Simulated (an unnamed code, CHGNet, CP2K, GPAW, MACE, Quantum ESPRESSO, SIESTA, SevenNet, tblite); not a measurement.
**CP2K on Pnnm (COD entry) AlH3, size series (24 atoms): settings against a plane-wave reference**

Wanted: CP2K inputs and outputs for Pnnm (COD entry) AlH3, size series (24 atoms), checked against a plane-wave reference.

Main program and level: CP2K 2026.2; the method is named at each step.

## Step 1: Set-up

The cell holds 24 atoms: 6 Al and 18 H. Cell: a = 5.381 Å, b = 7.356 Å, c = 5.775 Å, α = 90.0°, β = 90.0°, γ = 90.0°. It derives from AlH3 (Pnnm (measured, COD)), repeated 1×1×1. Pnnm (COD entry) AlH3 (cell 5.381, 7.356, 5.775, 90, 90, 90), 1 x 1 x 1 conventional cells; ideal positions. Then every atom was moved at random, 0.05 Å r.m.s. a Cartesian component (hydrogen 0.6 of that).

The yardstick, on the same geometry:

| Item | Value |
| --- | --- |
| method | Kohn-Sham DFT, PBE, SSSP efficiency 1.3.0 pseudopotentials, plane waves (Quantum ESPRESSO 7.5); sssp-pbe-1.3.0-efficiency, cutoffs 45/360 Ry, Γ point |
| r.m.s. force component | 0.6999 eV/Å |
| longest force | 2.885 eV/Å |
| pressure | 0.183 GPa |
| gap (highest filled to lowest empty level) | 3.67 eV |
| time | 18 s on 1 thread of Arm Neoverse V2, shared host |
| CPU time | 18 s |

## Step 2: PBE, DZVP-UZH, 450/50 Ry, diagonalisation

Method: Kohn-Sham DFT, PBE, GTH-PBE pseudopotentials, Gaussian and plane waves, DZVP-MOLOPT (UZH set), diagonalisation.

input.inp

```
&GLOBAL
  PROJECT cell
  RUN_TYPE ENERGY_FORCE
  PRINT_LEVEL LOW
&END GLOBAL
&FORCE_EVAL
  METHOD QS
  STRESS_TENSOR ANALYTICAL
  &DFT
    BASIS_SET_FILE_NAME BASIS_MOLOPT_UZH
    POTENTIAL_FILE_NAME POTENTIAL_UZH
    &MGRID
      CUTOFF 450
      REL_CUTOFF 50
    &END MGRID
    &QS
      EPS_DEFAULT 1.0E-12
    &END QS
    &SCF
      SCF_GUESS ATOMIC
      EPS_SCF 1.0E-06
      MAX_SCF 200
      ADDED_MOS 14
      &DIAGONALIZATION
        ALGORITHM STANDARD
      &END DIAGONALIZATION
      &SMEAR ON
        METHOD FERMI_DIRAC
        ELECTRONIC_TEMPERATURE [K] 580
      &END SMEAR
      &MIXING
        METHOD BROYDEN_MIXING
        ALPHA 0.3
        NBROYDEN 8
      &END MIXING
      &PRINT
        &RESTART OFF
        &END RESTART
      &END PRINT
    &END SCF
    &XC
      &XC_FUNCTIONAL PBE
      &END XC_FUNCTIONAL
    &END XC
    &PRINT
      &MULLIKEN ON
      &END MULLIKEN
      &LOWDIN ON
      &END LOWDIN
      &MO ON
        EIGENVALUES T
        OCCUPATION_NUMBERS T
        MO_INDEX_RANGE 7 30
        &EACH
          QS_SCF 0
        &END EACH
        ADD_LAST NUMERIC
      &END MO
    &END PRINT
  &END DFT
  &SUBSYS
    &CELL
      A 5.38060 0.00000 0.00000
      B 0.00000 7.35550 0.00000
      C 0.00000 0.00000 5.77510
    &END CELL
    &TOPOLOGY
      COORD_FILE_NAME structure.xyz
      COORD_FILE_FORMAT XYZ
    &END TOPOLOGY
    &KIND Al
      BASIS_SET DZVP-MOLOPT-PBE-GTH-q3
      POTENTIAL GTH-PBE-q3
    &END KIND
    &KIND H
      BASIS_SET DZVP-MOLOPT-PBE-GTH-q1
      POTENTIAL GTH-PBE-q1
    &END KIND
  &END SUBSYS
  &PRINT
    &FORCES ON
    &END FORCES
    &STRESS_TENSOR ON
    &END STRESS_TENSOR
  &END PRINT
&END FORCE_EVAL
```

structure.xyz

```xyz
24

Al 0.03062 7.31791 2.93375
Al 2.69950 3.72681 0.06047
Al 4.27220 0.67428 5.72774
Al 1.03652 6.66291 5.71013
Al 3.79182 4.28679 2.94894
Al 1.57555 3.15529 2.88790
H 5.37995 3.67621 2.90944
H 2.70983 0.00758 0.04147
H 4.08985 0.55850 1.85386
H 1.28268 6.79516 1.78820
H 3.99865 4.23684 1.09219
H 1.38217 3.11322 1.06724
H 1.29134 6.77971 4.00059
H 4.06397 0.53607 3.94699
H 1.37964 3.11682 4.65912
H 4.01748 4.24729 4.69308
H 0.54656 0.99034 5.74778
H 4.80240 6.45114 0.03211
H 2.18307 4.61646 2.85971
H 3.15615 2.75574 2.89136
H 3.35416 2.03497 0.02668
H 2.04613 5.31942 0.02073
H 4.72901 5.65998 2.91348
H 0.65224 1.67683 2.89038
```

Launch:

```console
OMP_NUM_THREADS=2 cp2k.psmp -i input.inp > output.txt
```

Numbers of over 12 decimals in the logs are rounded to 6 here.

What it wrote:

```text
CP2K| version string:                                       CP2K version 2026.2
 CP2K| Input file name                                                 input.inp
 GLOBAL| Basis set file name                                    BASIS_MOLOPT_UZH
 GLOBAL| Potential file name                                       POTENTIAL_UZH
 GLOBAL| Run type                                                   ENERGY_FORCE
 GLOBAL| Total number of message passing processes                             1
 GLOBAL| Number of threads for this process                                    2
 TOTAL NUMBERS AND MAXIMUM NUMBERS
  Total number of            - Atomic kinds:                                   2
                             - Atoms:                                         24
                             - Shell sets:                                    24
                             - Shells:                                        84
                             - Primitive Cartesian functions:                114
                             - Cartesian basis functions:                    174
                             - Spherical basis functions:                    168
  Maximum angular momentum of- Orbital basis functions:                        2
                             - Local part of the GTH pseudopotential:          2
                             - Non-local part of the GTH pseudopotential:      2
 SCF PARAMETERS         Density guess:                                    ATOMIC
                        max_scf:                                             200
                        eps_scf:                                        1.00E-06
                        added MOs                                        14    0
                        Mixing method:                            BROYDEN_MIXING
                                                charge density mixing in g-space
                        Smear method:                                FERMI_DIRAC
                        Electronic temperature [K]:                        580.0
                        Electronic temperature [a.u.]:                  1.84E-03
                        Accuracy threshold:                             1.00E-10
 Extrapolation method: initial_guess
 Number of electrons:                                                         36
 Number of occupied orbitals:                                                 18
 Number of molecular orbitals:                                                32
 Number of orbital functions:                                                168
 Number of independent orbital functions:                                    168
 SCF WAVEFUNCTION OPTIMIZATION
  Step     Update method      Convergence         Total energy    Change
     1 NoMix/Diag. 0.30E+00     1.74154058       -22.6751169711 -2.27E+01
     2 Broy./Diag. 0.30E+00     0.11600535       -21.1147240840  1.56E+00
     3 Broy./Diag. 0.30E+00     0.19106083       -22.5313775091 -1.42E+00
     4 Broy./Diag. 0.30E+00     0.01631572       -22.8943920841 -3.63E-01
     5 Broy./Diag. 0.30E+00     0.01017812       -22.8753057147  1.91E-02
     6 Broy./Diag. 0.30E+00     0.00248685       -22.8806705425 -5.36E-03
     7 Broy./Diag. 0.30E+00     0.00057500       -22.8786594976  2.01E-03
[...]
12 Broy./Diag. 0.30E+00     0.00000270       -22.8799495320 -1.67E-05
    13 Broy./Diag. 0.30E+00     0.00000130       -22.8799481215  1.41E-06
    14 Broy./Diag. 0.30E+00     0.00000013       -22.8799468276  1.29E-06
  *** SCF run converged in    14 steps ***
  Electronic density on regular grids:        -36.0000000000        0.0000000000
  Core density on regular grids:               35.9999999999       -0.0000000001
  Total charge density on r-space grids:       -0.0000000001
  Total charge density g-space grids:          -0.0000000001
  Overlap energy of the core charge distribution:               3.86164e-09
  Self energy of the core charge distribution:                -59.164099
  Core Hamiltonian energy:                                     16.192734
  Hartree energy:                                              31.296317
  Exchange-correlation energy:                                -11.204898
  Electronic entropic energy:                                  -0.000000
  Fermi energy:                                                 0.066418
  Total energy:                                               -22.879947
  Total energy (extrapolated to T->0):                        -22.879947
 MO| EIGENVALUES AND OCCUPATION NUMBERS
 MO|
 MO|  Index      Eigenvalue [a.u.]        Eigenvalue [eV]             Occupation
 MO|      7              -0.137588              -3.743958               2.000000
 MO|      8              -0.132200              -3.597339               2.000000
 MO|      9              -0.108909              -2.963562               2.000000
 MO|     10              -0.100887              -2.745284               2.000000
 MO|     11              -0.100060              -2.722764               2.000000
 MO|     12              -0.097016              -2.639933               2.000000
[...]
MO|     28               0.276750               7.530757               0.000000
 MO|     29               0.297980               8.108462               0.000000
 MO|     30               0.316015               8.599213               0.000000
 MO| Sum:                                                              36.000000
 MO| E(Fermi):            0.066418 a.u.          1.807321 eV
 MO| Band gap:            0.135541 a.u.          3.688265 eV
 !-----------------------------------------------------------------------------!
                     Mulliken Population Analysis
 #  Atom  Element  Kind  Atomic population                           Net charge
       1     Al       1          2.137107                              0.862893
       2     Al       1          2.131854                              0.868146
       3     Al       1          2.125056                              0.874944
       4     Al       1          2.175951                              0.824049
       5     Al       1          2.107584                              0.892416
       6     Al       1          2.113030                              0.886970
[...]
# Total charge                             36.000000                 -0.000000
 !-----------------------------------------------------------------------------!
 LOWDIN POPULATION ANALYSIS
 #  Atom  Element  Kind  Atomic population                           Net charge
[...]
22     H        2          1.258747                             -0.258747
      23     H        2          1.259692                             -0.259692
      24     H        2          1.272060                             -0.272060
 # Total charge                             36.000000                 -0.000000
 ENERGY| Total FORCE_EVAL ( QS ) energy [hartree]            -22.879945
 FORCES| Atomic forces [hartree/bohr]
 FORCES|   Atom     x               y               z               |f|
 FORCES|      1 -8.64168843E-03  1.22363965E-02 -1.57844380E-02   2.17613571E-02
 FORCES|      2 -2.49619923E-03 -1.16865499E-02 -7.75447129E-03   1.42456409E-02
 FORCES|      3 -2.45764852E-02  6.65592712E-03  1.03307360E-02   2.74777928E-02
 FORCES|      4  4.04286408E-02  1.09494199E-02  1.62877986E-02   4.49405961E-02
 FORCES|      5  3.39046430E-02  9.45925302E-03 -4.82600078E-03   3.55287569E-02
 FORCES|      6 -3.96693320E-02 -3.91809393E-02  9.31077076E-04   5.57644045E-02
[...]
FORCES|     22 -1.54659872E-02  7.62036344E-04 -1.25026789E-03   1.55351417E-02
 FORCES|     23 -1.24435140E-02  7.90101981E-03  3.42827710E-04   1.47439712E-02
 FORCES|     24  1.62365347E-02 -3.65504738E-03  8.78869760E-04   1.66660386E-02
 FORCES| Sum    -3.64348424E-06 -3.19041540E-07 -6.67931478E-07
 FORCES| Total atomic force                                       3.71791573E-06
 STRESS| Analytical stress tensor [bar]
 STRESS|                        x                   y                   z
 STRESS|      x        3.41341881124E+04  -8.79683886044E+03  -1.52249694065E+03
 STRESS|      y       -8.79683886044E+03   2.59467252358E+04  -1.27768666537E+03
 STRESS|      z       -1.52249694065E+03  -1.27768666537E+03  -6.78574304220E+04
 STRESS| 1/3 Trace                                            -2.59217235793E+03
```

Banners, paths, timers and routine set-up lines are dropped from the logs unmarked, and long logs keep their key lines alone; longer cuts are marked.

Against the reference:

```yaml
r_m_s_force_component: 0.7003 eV/Å
r_m_s_difference_of_force_components: 18.84 meV/Å
longest_difference_of_force_vectors: 66.42 meV/Å
force_difference_over_r_m_s_force: 2.692 %
slope_of_forces_against_the_reference_s: 1
correlation_of_force_components: 0.9996
spacing_of_highest_filled_and_lowest_empty_level: 3.688 eV
gap_difference: 0.0186 eV
pressure: -0.2592 GPa
pressure_difference: -0.4422 GPa
```

Length of the force difference by element (eV/Å):

```tsv
element	atoms	mean	most
Al	6	0.016	0.028
H	18	0.033	0.066
```

Levels nearest the highest filled one (eV from it): -3.57, -3.42, -2.78, -2.57, -2.54, -2.46, -1.69, -1.27, -0.95, -0.73, -0.45, 0.00, 3.69, 3.81, 4.31, 5.07, 5.43, 6.37, 6.69, 6.78, 7.15, 7.71, 8.29, 8.78.

The surroundings of H23, whose charge lies farthest from its element's mean, nearest first, numbered as they follow in the input and with coordinates relative to it.

```tsv
atom	x	y	z	distance (Å)	bonds	Mulliken charge (e)	Fx	Fy	Fz (eV/Å)
H23	0.00	0.00	0.00	0.00	2	-0.41	-0.64	0.41	0.02
Al5	-0.94	-1.37	0.04	1.66	6	0.89	1.74	0.49	-0.25
Al1	0.68	1.66	0.02	1.79	6	0.86	-0.44	0.63	-0.81
H7	0.65	-1.98	0.00	2.09	2	-0.35	-0.24	0.10	-0.04
H16	-0.71	-1.41	1.78	2.38	2	-0.27	-0.85	-0.09	-0.29
H11	-0.73	-1.42	-1.82	2.42	2	-0.26	-0.67	0.01	0.65
H13	1.94	1.12	1.09	2.49	2	-0.25	-0.49	-0.08	0.36
H10	1.93	1.14	-1.13	2.51	2	-0.26	-0.70	-0.06	-0.61
H14	-0.67	2.23	1.03	2.55	2	-0.24	0.73	-0.06	0.59
H9	-0.64	2.25	-1.06	2.57	2	-0.26	0.82	-0.13	-0.74
```

Forces lie 2.7 % from the reference's.

## Step 3: GFN1-xTB, diagonalisation

Method: GFN1-xTB tight binding (the program's own implementation), diagonalisation.

input.inp

```
&GLOBAL
  PROJECT cell
  RUN_TYPE ENERGY_FORCE
  PRINT_LEVEL LOW
&END GLOBAL
&FORCE_EVAL
  METHOD QS
  STRESS_TENSOR ANALYTICAL
  &DFT
    &QS
      METHOD XTB
      &XTB
        GFN_TYPE 1
        DO_EWALD T
        CHECK_ATOMIC_CHARGES F
      &END XTB
    &END QS
    &SCF
      SCF_GUESS ATOMIC
      EPS_SCF 1.0E-06
      MAX_SCF 200
      ADDED_MOS 14
      &DIAGONALIZATION
        ALGORITHM STANDARD
      &END DIAGONALIZATION
      &SMEAR ON
        METHOD FERMI_DIRAC
        ELECTRONIC_TEMPERATURE [K] 580
      &END SMEAR
      &MIXING
        METHOD BROYDEN_MIXING
        ALPHA 0.3
        NBROYDEN 8
      &END MIXING
      &PRINT
        &RESTART OFF
        &END RESTART
      &END PRINT
    &END SCF
    &PRINT
      &MULLIKEN ON
      &END MULLIKEN
    &END PRINT
  &END DFT
  &SUBSYS
    &CELL
      A 5.38060 0.00000 0.00000
      B 0.00000 7.35550 0.00000
      C 0.00000 0.00000 5.77510
    &END CELL
    &COORD
      SCALED
      Al 0.00569 0.99489 0.50800
      Al 0.50171 0.50667 0.01047
      Al 0.79400 0.09167 0.99180
      Al 0.19264 0.90584 0.98875
      Al 0.70472 0.58280 0.51063
      Al 0.29282 0.42897 0.50006
      H 0.99988 0.49979 0.50379
      H 0.50363 0.00103 0.00718
      H 0.76011 0.07593 0.32101
      H 0.23839 0.92382 0.30964
      H 0.74316 0.57601 0.18912
      H 0.25688 0.42325 0.18480
      H 0.24000 0.92172 0.69273
      H 0.75530 0.07288 0.68345
      H 0.25641 0.42374 0.80676
      H 0.74666 0.57743 0.81264
      H 0.10158 0.13464 0.99527
      H 0.89254 0.87705 0.00556
      H 0.40573 0.62762 0.49518
      H 0.58658 0.37465 0.50066
      H 0.62338 0.27666 0.00462
      H 0.38028 0.72319 0.00359
      H 0.87890 0.76949 0.50449
      H 0.12122 0.22797 0.50049
    &END COORD
  &END SUBSYS
  &PRINT
    &FORCES ON
    &END FORCES
    &STRESS_TENSOR ON
    &END STRESS_TENSOR
  &END PRINT
&END FORCE_EVAL
```

Launch:

```console
OMP_NUM_THREADS=1 cp2k.psmp -i input.inp > output.txt
```

What it wrote:

```text
CP2K| version string:                                       CP2K version 2026.2
 CP2K| Input file name                                                 input.inp
 GLOBAL| Basis set file name                                           BASIS_SET
 GLOBAL| Potential file name                                           POTENTIAL
[... lines left out ...]
                        Smear method:                                FERMI_DIRAC
[... lines left out ...]
 Number of electrons:                                                         36
[... lines left out ...]
  Step     Update method    Convergence         Total energy    Change
[... lines left out ...]
  *** SCF run converged in   106 steps ***
[... lines left out ...]
  Fermi energy:                                                -0.0073716
  Total energy:                                               -17.334094
  Total energy (extrapolated to T->0):                        -17.334094
[... lines left out ...]
 ENERGY| Total FORCE_EVAL ( QS ) energy [hartree]            -17.334094
[... lines left out ...]
 FORCES|      1 -5.07815275E-03  8.61031441E-03 -1.13876230E-02   1.51526601E-02
 FORCES|      2 -4.03709664E-04 -6.16300968E-03 -1.69879438E-03   6.40558913E-03
 FORCES|      3 -2.80653918E-02  9.78304487E-03  3.90563575E-03   2.99771275E-02
[...]
FORCES|     23 -2.09112168E-02  5.18839385E-03 -9.09312790E-04   2.15644445E-02
 FORCES|     24  2.29319159E-02 -5.77929444E-03  1.47282112E-04   2.36494123E-02
 FORCES| Sum    -1.89778748E-15  1.90732846E-15  2.50794936E-15
 FORCES| Total atomic force                                       3.67822093E-15
 STRESS| Analytical stress tensor [bar]
 STRESS|                        x                   y                   z
 STRESS|      x        8.34586791061E+04  -8.21446535029E+03  -1.98283916031E+02
 STRESS|      y       -8.21446535029E+03   3.26056804271E+04   2.48138974191E+02
 STRESS|      z       -1.98283916031E+02   2.48138974191E+02  -3.69779016356E+04
 STRESS| 1/3 Trace                                             2.63621526325E+04
```

Compared with the plane-wave run:

| Property | Result |
| --- | --- |
| r.m.s. force component | 0.7322 eV/Å |
| r.m.s. difference of force components | 284.2 meV/Å |
| longest difference of force vectors | 778.8 meV/Å |
| force difference over r.m.s. force | 40.61 % |
| slope of forces against the reference's | 0.9648 |
| correlation of force components | 0.9222 |
| pressure | 2.636 GPa |
| pressure difference | 2.453 GPa |

Against the first run (2.7 %), the force difference from the reference is 41 % (106 SCF steps against 14); the model has changed, so this is no error of the program alone.

(Part 1 of 5 ends here.)

[Also dropped from logs without a mark: logging warnings of Python, and SIESTA's first energy breakdown and zero terms.]

[Logs are printed without paths, hosts, clocks, repeated set-up lines and the standing remarks that a program may print on its own settings, such as how far it seeks lower states.]

[Hosts, paths, dates, database ids (printed as entryN), source tags and the programs' standing remarks are cut or masked in the printed files.]
